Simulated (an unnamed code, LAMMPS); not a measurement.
**What do other settings change for amorphous Si0.7Ge0.3 (120 atoms)?**

Density of this cell: 3.16 g/cm³. The cell holds 120 atoms: 84 Si and 36 Ge. Its edges and angles: a = 13.770 Å, b = 13.770 Å, c = 13.770 Å, α = 90.0°, β = 90.0°, γ = 90.0°. 120 atoms (84 Si, 36 Ge) placed at random at 3.16 g/cm³, melted at 3500 K for 10 ps at fixed volume with the Tersoff potential (Tersoff, Phys. Rev. B 39, 5566 (1989)). Quenched from 3500 K to 700 K at 10 K/ps and fixed volume, held 5 ps, then minimised at fixed cell.

Geometry: as built.

Reference run: Kohn-Sham DFT, PBE, PAW (set soft_2), plane waves (unnamed code), cutoff 420 eV, Γ point, gaussian smearing of 0.025 eV.

```
r.m.s. force component                           : 0.2106 eV/Å
pressure                                         : -0.4287 GPa
spacing of highest filled and lowest empty level : 0.0418 eV
SCF cycles                                       : 12
time                                             : 74 s on 4 threads of Arm Neoverse V1, shared host
```

Q: Estimate how much each variant changes the results, and its time and memory.
- functional r2SCAN (500 eV)
- rPW86 exchange with PBE correlation+rVV10
- support functions medium
- functional LDA

Each row is set against the plane-wave reference (Kohn-Sham DFT, PBE, PAW (set soft_2), plane waves; r.m.s. force component 0.211 eV/Å). Energies are set beside the reference only for runs with its functional, potentials and electron count. Times are for 4 threads of Arm Neoverse V1, shared host. The reference's time includes grids, which some other runs skip.

```csv
run,"Δ force, r.m.s. (meV/Å)",share of r.m.s. force (%),Δ energy (meV/atom),Δ pressure (GPa),cycles,time,host memory (GiB)
reference,-,-,-,-,12,74 s,3.8
functional r2SCAN (500 eV),73.6,34.9,-,-1.71,12,3.5 min,7.6
rPW86 exchange with PBE correlation+rVV10,44.9,21.3,-,1.17,12,99 s,4.5
support functions medium,0.312,0.148,-0.601,0.0028,15,4.5 min,4.8
functional LDA,51.1,24.2,-,-3.58,12,68 s,3.5
```

Among the changes of functional, dispersion, potentials or spin set against this reference, functional r2SCAN (500 eV) moves the forces most, by 74 meV/Å r.m.s. (35 %). The setting support functions medium changes forces by 0.31 meV/Å r.m.s. At 120 atoms the run with support functions medium takes roughly 3.7 times the time of plane waves (whose run also made extra analyses, so the like-for-like ratio is larger), in 15 SCF cycles against 12. Differences between support functions and plane waves include what basis error the plane-wave run still has. 

[Logs are printed without paths, hosts, clocks, repeated set-up lines and the standing remarks that a program may print on its own settings, such as how far it seeks lower states.]

[Hosts, paths, dates, database ids (printed as entryN), source tags and the programs' standing remarks are cut or masked in the printed files.]
